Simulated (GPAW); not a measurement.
Consider Pd (Palladium, Fm-3m).

```xyz
1
Lattice="0.0000 1.9465 1.9465 1.9465 0.0000 1.9465 1.9465 1.9465 0.0000" Properties=species:S:1:pos:R:3 pbc="T T T"
Pd    0.0000    0.0000    0.0000
```

Absorber: atom 1, with 12 Pd at 2.75 Å (cuboctahedral, site symmetry m-3m). Method: GPAW, PBE, excited-electron core hole (neutral cell), 8-atom cell with 5.5 Å between holes, 7×7×7 k points, dipole transitions, Gaussian full width 2.25 eV up to 4 eV, rising linearly to 3.5 eV at 25 eV.

Question: Predict the near-edge structure at the Pd L₃ edge.

Main maxima up to 30 eV above the zero (height): 2.4 eV (0.78), 12.8 eV (1.39), 21.4 eV (1.23) and 28.2 eV (1.53). At an L edge the dipole rule selects empty d (and weakly s) states on the absorber, and this run shows no strong white line at the onset; the kept electron can fill the absorber's last d holes, so the method may weaken a line that a measurement shows. 

The Pd L₃ spectrum (energy from the lowest empty level; intensity scaled to a mean of 1 over the first 20 eV):

```tsv
E (eV)	intensity
-2.00	0.01
-1.25	0.04
-0.50	0.15
0.25	0.37
1.00	0.61
1.75	0.75
2.50	0.78
3.25	0.76
4.00	0.73
4.75	0.68
5.50	0.65
6.25	0.71
7.00	0.86
7.75	0.98
8.50	1.00
9.25	1.00
10.00	1.07
10.75	1.22
11.50	1.33
12.25	1.38
13.00	1.39
13.75	1.38
14.50	1.37
15.25	1.33
16.00	1.28
16.75	1.19
17.50	1.07
18.25	0.96
19.00	0.94
19.75	1.02
20.50	1.16
21.25	1.23
22.00	1.18
22.75	1.03
23.50	0.89
24.25	0.84
25.00	0.92
25.75	1.10
26.50	1.31
27.25	1.47
28.00	1.53
28.75	1.50
29.50	1.42
30.25	1.28
31.00	1.12
31.75	0.97
```

Only the L₃ part is meant: spin–orbit coupling of the core level isn't computed and the L₂ copy isn't added. The script folds with a Gaussian, whereas the core hole's own line is a Lorentzian, so the onset is too steep and the first peak too high. The holes are only 5.5 Å apart, so the shape is probably not converged with cell size; no larger cell was run here. Lifetime broadening is put in by hand, and intensities beyond about 20 eV depend on it and on the partial waves. The structure is a published determination, not relaxed.

What the underlying runs cost (GPAW, PBE, Pd, cutoff 430 eV), all on 4 MPI ranks of Arm Neoverse V1, shared host:

| run | atoms | k-mesh | spectrum's k-mesh | empty bands | core hole | wall time |
| --- | --- | --- | --- | --- | --- | --- |
| SCF | 1 | 11×11×11 | – | – | – | 7.7 s |
| core-level spectrum | 8 | 5×5×5 | 7×7×7 | 113 | XCH | 83 s |

[Banner, clock and machine lines of the logs are left out without a mark of their own.]

[Logs are printed without paths, hosts, clocks, repeated set-up lines and the standing remarks that a program may print on its own settings, such as how far it seeks lower states.]

[Hosts, paths, dates, database ids (printed as entryN), source tags and the programs' standing remarks are cut or masked in the printed files.]

[Lists of maxima count a maximum above −3 eV only where it reaches 4 % of the highest in the window and stands out from its surroundings by 2 % of it (1.5 % where it reaches 55 %); shoulders and weaker maxima are passed over, and of the rest the first, up to two pre-edge ones and the few strongest are named.]
